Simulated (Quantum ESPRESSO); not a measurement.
**Magnetic state of Tm2SO2 from several starts**

Wanted: the moments of Tm2SO2 and the energy of each order that was tried.

Main program and level: Quantum ESPRESSO 7.5; PBE; plane waves with SSSP 1.3 efficiency PBE potentials, no spin-orbit coupling.

This is a report of a sequence of runs, with most program output left out.

### 1. Starting point

It takes space group P-3m1 (No. 164, trigonal). Conventional cell: a = 3.743 Å, b = 3.743 Å, c = 6.523 Å, α = 90.00°, β = 90.00°, γ = 120.00°. Tm has 4 O at 2.24 to 2.26 Å and 3 S at 2.84 Å nearest. Nearest to S lie 6 Tm at 2.84 Å. Nearest to O lie 4 Tm at 2.24 to 2.26 Å. Farther neighbours and most contacts between anions are not listed.

As a file:

```cif
data_structure
_symmetry_space_group_name_H-M 'P 1'
_symmetry_Int_Tables_number 1
_cell_length_a 3.7430
_cell_length_b 3.7430
_cell_length_c 6.5230
_cell_angle_alpha 90.000
_cell_angle_beta 90.000
_cell_angle_gamma 120.000
_cell_volume 79.14
loop_
_atom_site_label
_atom_site_type_symbol
_atom_site_fract_x
_atom_site_fract_y
_atom_site_fract_z
_atom_site_occupancy
Tm1 Tm 0.33333 0.66667 0.28180 1
Tm2 Tm 0.66667 0.33333 0.71820 1
S3 S 0.00000 0.00000 0.00000 1
O4 O 0.33333 0.66667 0.62900 1
O5 O 0.66667 0.33333 0.37100 1
```

The cell comes from the Crystallography Open Database.

### 2. Start 1: ferro ++

The signs are those of the starting moments on the seeded atoms, the atoms that are given a moment.

pw.in

```
&CONTROL
  calculation = 'scf'
  prefix = 'pwscf'
  outdir = './tmp'
  pseudo_dir = './pseudo'
  disk_io = 'nowf'
/
&SYSTEM
  ibrav = 0
  nat = 5
  ntyp = 3
  ecutwfc = 55
  ecutrho = 440
  nbnd = 44
  occupations = 'smearing'
  smearing = 'fd'
  degauss = 0.00367493
  nspin = 2
  starting_magnetization(1) = 0.087
  starting_magnetization(2) = 0
  starting_magnetization(3) = 0
/
&ELECTRONS
  conv_thr = 1d-08
  electron_maxstep = 150
  mixing_beta = 0.3
/
ATOMIC_SPECIES
Tm    168.9342 Tm.paw.z_23.atompaw.wentzcovitch.v1.2.upf
S      32.0600 s_pbe_v1.4.uspp.F.UPF
O      15.9990 O.pbe-n-kjpaw_psl.0.1.UPF
CELL_PARAMETERS angstrom
   3.7430000000    0.0000000000    0.0000000000
  -1.8715000000    3.2415330864    0.0000000000
   0.0000000000    0.0000000000    6.5230000000
ATOMIC_POSITIONS crystal
Tm      0.3333333333    0.6666666667    0.2818000000
Tm      0.6666666667    0.3333333333    0.7182000000
S       0.0000000000    0.0000000000    0.0000000000
O       0.3333333333    0.6666666667    0.6290000000
O       0.6666666667    0.3333333333    0.3710000000
K_POINTS automatic
6 6 6 0 0 0
```

On the command line:

```
$ OMP_NUM_THREADS=1 mpirun -n 2 pw.x -nk 2 -in pw.in > pw.out
```

Wall time 4.1 min (2 MPI ranks of Arm Neoverse V2, shared host); peak memory 1.1 GiB; 8.2 min of CPU time.

Spin moment in the atom's sphere by atom:

| atom | spin moment in the atom's sphere (μB) |
| --- | --- |
| Tm1 | 1.81 |
| Tm2 | 1.81 |
| S3 | 0.14 |
| O4 | 0.09 |
| O5 | 0.09 |

Read from the output:

- smearing term TS: 0.07334 eV
- magnetization: 3.994 μB
- absolute magnetization: 4.017 μB
- final state: ferromagnetic

Spin density in the ac plane at fractional y = 0.333, with atoms of Tm and O within 0.2 Å of it.

Values in e/Å³, 24 rows by 14 columns, each cell a mean:
```
0.0 0.0 0.0 0.0 0.0 0.0 0.0 0.0 0.0 0.0 0.0 0.0 0.0 0.0
0.0 0.0 0.0 0.0 0.0 0.0 0.0 0.0 0.0 0.0 0.0 0.0 0.0 0.0
0.0 0.0 0.0 0.0 0.0 0.0 0.0 0.0 0.0 0.0 0.0 0.0 0.0 0.0
0.0 0.0 0.0 0.0 0.0 0.0 0.0 0.0 0.2 0.4 0.2 0.0 0.0 0.0
0.0 0.0 0.0 0.0 0.0 0.0 0.0 0.1 0.7 1.3 0.8 0.2 0.0 0.0
0.0 0.0 0.0 0.0 0.0 0.0 0.1 0.6 1.6 2.3 1.8 0.7 0.1 0.0
0.0 0.0 0.0 0.0 0.0 0.0 0.1 0.8 2.1 2.9 2.4 1.1 0.2 0.0
0.0 0.0 0.0 0.0 0.0 0.0 0.0 0.6 1.6 2.3 1.8 0.8 0.1 0.0
0.0 0.0 0.0 0.0 0.0 0.0 0.0 0.1 0.6 1.1 0.7 0.2 0.0 0.0
0.0 0.0 0.0 0.0 0.0 0.0 0.0 0.0 0.1 0.3 0.2 0.0 0.0 0.0
0.0 0.0 0.0 0.0 0.0 0.0 0.0 0.0 0.0 0.0 0.0 0.0 0.0 0.0
0.0 0.0 0.0 0.0 0.0 0.0 0.0 0.0 0.0 0.0 0.0 0.0 0.0 0.0
0.0 0.0 0.0 0.0 0.0 0.0 0.0 0.0 0.0 0.0 0.0 0.0 0.0 0.0
0.0 0.0 0.0 0.0 0.0 0.0 0.0 0.0 0.1 0.1 0.1 0.0 0.0 0.0
0.0 0.0 0.0 0.0 0.0 0.0 0.0 0.0 0.1 0.1 0.1 0.0 0.0 0.0
0.0 0.0 0.0 0.0 0.0 0.0 0.0 0.0 0.1 0.1 0.1 0.0 0.0 0.0
0.0 0.0 0.0 0.0 0.0 0.0 0.0 0.0 0.1 0.1 0.1 0.0 0.0 0.0
0.0 0.0 0.0 0.0 0.0 0.0 0.0 0.0 0.0 0.0 0.0 0.0 0.0 0.0
0.0 0.0 0.0 0.0 0.0 0.0 0.0 0.0 0.0 0.0 0.0 0.0 0.0 0.0
0.0 0.0 0.0 0.0 0.0 0.0 0.0 0.0 0.0 0.0 0.0 0.0 0.0 0.0
0.0 0.0 0.0 0.0 0.0 0.0 0.0 0.0 0.0 0.0 0.0 0.0 0.0 0.0
0.0 0.0 0.0 0.0 0.0 0.0 0.0 0.0 0.0 0.0 0.0 0.0 0.0 0.0
0.0 0.0 0.0 0.0 0.0 0.0 0.0 0.0 0.0 0.0 0.0 0.0 0.0 0.0
0.0 0.0 0.0 0.0 0.0 0.0 0.0 0.0 0.0 0.0 0.0 0.0 0.0 0.0
```
Columns run along a (3.7 Å), rows up along c (6.5 Å). Atoms in or near the plane, at fractional coordinates: Tm at (0.67, 0.72), O at (0.67, 0.37).

Valence density in the ac plane at fractional y = 0.333, with atoms of Tm and O within 0.2 Å of it. It is the smooth field of the valence electrons, not physical close to the nuclei.

Ten steps, logarithmic in the rise over the least value, from '_' (0 e/Å³) to '@' (23 e/Å³), each cell a mean:
```
............________________
..........__________________
__......______..........____
____________..--==++==--....
__________..::++######**--..
__________..==##%%@@@@##++::
..______..::==##@@@@@@%%++::
............==##%%@@@@##++::
............::++######++--..
__......____..::======--..__
______________..::::::....__
______________..::::::....__
____________..::======--..__
__________..::==++****==::..
__________..::++**####++--..
............::++**##**++--..
............::--++**++==::..
..............::------::....
__........____..........____
__......____________________
__......____________________
..........__________________
............________________
....::......________________
```
Columns run along a (3.7 Å), rows up along c (6.5 Å). Atoms in or near the plane, at fractional coordinates: Tm at (0.67, 0.72), O at (0.67, 0.37).

### 3. Run 2 (antiferro +−)

pw.in, as its differences from that of step 2:

```diff
@@ -10,6 +10,6 @@
   nat = 5
-  ntyp = 3
+  ntyp = 4
   ecutwfc = 55
   ecutrho = 440
-  nbnd = 44
+  nbnd = 42
   occupations = 'smearing'
@@ -19,4 +19,5 @@
   starting_magnetization(1) = 0.087
-  starting_magnetization(2) = 0
+  starting_magnetization(2) = -0.087
   starting_magnetization(3) = 0
+  starting_magnetization(4) = 0
 /
@@ -28,3 +29,4 @@
 ATOMIC_SPECIES
-Tm    168.9342 Tm.paw.z_23.atompaw.wentzcovitch.v1.2.upf
+Tm1   168.9342 Tm.paw.z_23.atompaw.wentzcovitch.v1.2.upf
+Tm2   168.9342 Tm.paw.z_23.atompaw.wentzcovitch.v1.2.upf
 S      32.0600 s_pbe_v1.4.uspp.F.UPF
@@ -36,4 +38,4 @@
 ATOMIC_POSITIONS crystal
-Tm      0.3333333333    0.6666666667    0.2818000000
-Tm      0.6666666667    0.3333333333    0.7182000000
+Tm1     0.3333333333    0.6666666667    0.2818000000
+Tm2     0.6666666667    0.3333333333    0.7182000000
 S       0.0000000000    0.0000000000    0.0000000000
```

Wall time 8.4 min (2 MPI ranks); peak memory 1.2 GiB.

Spin moment in the atom's sphere by atom:

```csv
atom,spin moment in the atom's sphere (μB)
Tm1,1.79
Tm2,-1.77
S3,0.00
O4,-0.02
O5,0.02
```

This step gave:

```yaml
smearing_term_ts: 0.1101 eV
magnetization: 0.029 μB
absolute_magnetization: 3.689 μB
final_state: antiferromagnetic
```

Spin density in the ac plane at fractional y = 0.333, with atoms of Tm and O within 0.2 Å of it.

Ten even steps from '_' (-2.8 e/Å³) to '@' (0.0 e/Å³), each cell a mean:
```
@@@@@@@@@@@@@@@@@@@@@@@@@@@@
@@@@@@@@@@@@@@@@@@@@@@@@@@@@
@@@@@@@@@@@@@@@@@@@@@@@@@@@@
@@@@@@@@@@@@@@@@@@%%@@@@@@@@
@@@@@@@@@@@@@@@@##**##@@@@@@
@@@@@@@@@@@@@@##==::--##@@@@
@@@@@@@@@@@@@@##::__..**@@@@
@@@@@@@@@@@@@@##==::--##@@@@
@@@@@@@@@@@@@@@@##**##@@@@@@
@@@@@@@@@@@@@@@@@@@@@@@@@@@@
@@@@@@@@@@@@@@@@@@@@@@@@@@@@
@@@@@@@@@@@@@@@@@@@@@@@@@@@@
@@@@@@@@@@@@@@@@@@@@@@@@@@@@
@@@@@@@@@@@@@@@@@@@@@@@@@@@@
@@@@@@@@@@@@@@@@@@@@@@@@@@@@
@@@@@@@@@@@@@@@@@@@@@@@@@@@@
@@@@@@@@@@@@@@@@@@@@@@@@@@@@
@@@@@@@@@@@@@@@@@@@@@@@@@@@@
@@@@@@@@@@@@@@@@@@@@@@@@@@@@
@@@@@@@@@@@@@@@@@@@@@@@@@@@@
@@@@@@@@@@@@@@@@@@@@@@@@@@@@
@@@@@@@@@@@@@@@@@@@@@@@@@@@@
@@@@@@@@@@@@@@@@@@@@@@@@@@@@
@@@@@@@@@@@@@@@@@@@@@@@@@@@@
```
Columns run along a (3.7 Å), rows up along c (6.5 Å). Atoms in or near the plane, at fractional coordinates: Tm at (0.67, 0.72), O at (0.67, 0.37).

Valence density in the ac plane at fractional y = 0.333, with atoms of Tm and O within 0.2 Å of it. It is the smooth field of the valence electrons, not physical close to the nuclei.

Ten steps, logarithmic in the rise over the least value, from '0' (0 e/Å³) to '9' (23 e/Å³), each cell a mean:
```
11111100000000
11111000000000
01110001121100
00000013454311
00000125777631
00000147899752
10001247999852
11111147899752
11111125777531
01110012444310
00000001222110
00000001222110
00000012444310
00000124566421
00000125677531
11111125676531
11111123565421
11111112333211
01111001111100
01110000000000
01110000000000
11111000000000
11111100000000
11211100000000
```
Columns run along a (3.7 Å), rows up along c (6.5 Å). Atoms in or near the plane, at fractional coordinates: Tm at (0.67, 0.72), O at (0.67, 0.37).

### 4. Run 3 (no spin polarisation)

pw.in

```
&CONTROL
  calculation = 'scf'
  prefix = 'pwscf'
  outdir = './tmp'
  pseudo_dir = './pseudo'
  disk_io = 'nowf'
/
&SYSTEM
  ibrav = 0
  nat = 5
  ntyp = 3
  ecutwfc = 55
  ecutrho = 440
  nbnd = 42
  occupations = 'smearing'
  smearing = 'fd'
  degauss = 0.00367493
/
&ELECTRONS
  conv_thr = 1d-08
  electron_maxstep = 150
  mixing_beta = 0.3
/
ATOMIC_SPECIES
Tm    168.9342 Tm.paw.z_23.atompaw.wentzcovitch.v1.2.upf
S      32.0600 s_pbe_v1.4.uspp.F.UPF
O      15.9990 O.pbe-n-kjpaw_psl.0.1.UPF
CELL_PARAMETERS angstrom
   3.7430000000    0.0000000000    0.0000000000
  -1.8715000000    3.2415330864    0.0000000000
   0.0000000000    0.0000000000    6.5230000000
ATOMIC_POSITIONS crystal
Tm      0.3333333333    0.6666666667    0.2818000000
Tm      0.6666666667    0.3333333333    0.7182000000
S       0.0000000000    0.0000000000    0.0000000000
O       0.3333333333    0.6666666667    0.6290000000
O       0.6666666667    0.3333333333    0.3710000000
K_POINTS automatic
6 6 6 0 0 0
```

Wall time 99 s (2 MPI ranks); peak memory 1 GiB; 3.3 min of CPU time.

This step gave:

| Property | Result |
| --- | --- |
| smearing term TS | 0.2436 eV |
| final state | non-magnetic (no spin polarisation) |

### 5. What a mistake does

One input was spoiled on purpose, to see how the program answers.

pw.in, as its differences from that of step 4:

```diff
@@ -13,6 +13,9 @@
   ecutrho = 440
-  nbnd = 42
+  nbnd = 44
   occupations = 'smearing'
   smearing = 'fd'
-  degauss = 0.00367493
+  nspin = 2
+  starting_magnetization(1) = 0.087
+  starting_magnetization(2) = 0
+  starting_magnetization(3) = 0
 /
@@ -20,3 +23,3 @@
   conv_thr = 1d-08
-  electron_maxstep = 150
+  electron_maxstep = 100
   mixing_beta = 0.3
```

Elapsed: 0.56 s, on 2 MPI ranks; peak memory 0.07 GiB.

The input was rejected at the start.

The program's message: “set_occupations (1): smearing requires a value for gaussian broadening (degauss)”

The fault put into the input: smearing without a width.

### 6. Ranking

An order is kept where moments of 0.15 μB or more survive with the typed signs; meshes match where a doubled cell samples the same k points as the first cell.

Orders:

```csv
start,final state,typed order kept,energy over the lowest (meV a seeded atom),largest site moment (μB),net moment (μB a cell of the first run),mesh matched,CPU time (s)
ferro ++,ferromagnetic,yes,0,1.807,3.994,yes,490.7
antiferro +-,antiferromagnetic,yes,29.3,1.786,0.02859,yes,1004
no spin polarisation,non-magnetic,-,630.9,0,0,yes,197.8
```

### 7. Summary of results

| Quantity | Value |
| --- | --- |
| lowest state found | ferromagnetic (from ferro ++) |
| largest site moment | 1.81 μB |
| next state with moments | antiferromagnetic, 29.3 meV a seeded atom higher |
| state without moments | 631 meV a seeded atom higher |

Forming the moments gains more than four times the spread of the orders, as local moments do. The smearing terms TS of the orders run from 37 to 55 meV a seeded atom, so the differences would change at a smaller width: an order with a larger TS is lowered more by the smearing. Only these 3 starts were compared; other wavevectors, canted and longer-period orders were not. Open 4f shells have many stationary orbital fillings, so the state need not be the lowest, and spin-only moments miss the orbital part. Without a U the 4f states are treated as itinerant, which they seldom are.

[Logs and program files are shortened in this print: banners, set-up blocks, solver, clock and traceback lines can be left out without a mark of their own.]

[Logs are printed without paths, hosts, clocks, repeated set-up lines and the standing remarks that a program may print on its own settings, such as how far it seeks lower states.]

[Hosts, paths, dates, database ids (printed as entryN), source tags and the programs' standing remarks are cut or masked in the printed files.]

[Where a cell is said to come from a database of computed structures, the database is the Materials Project.]
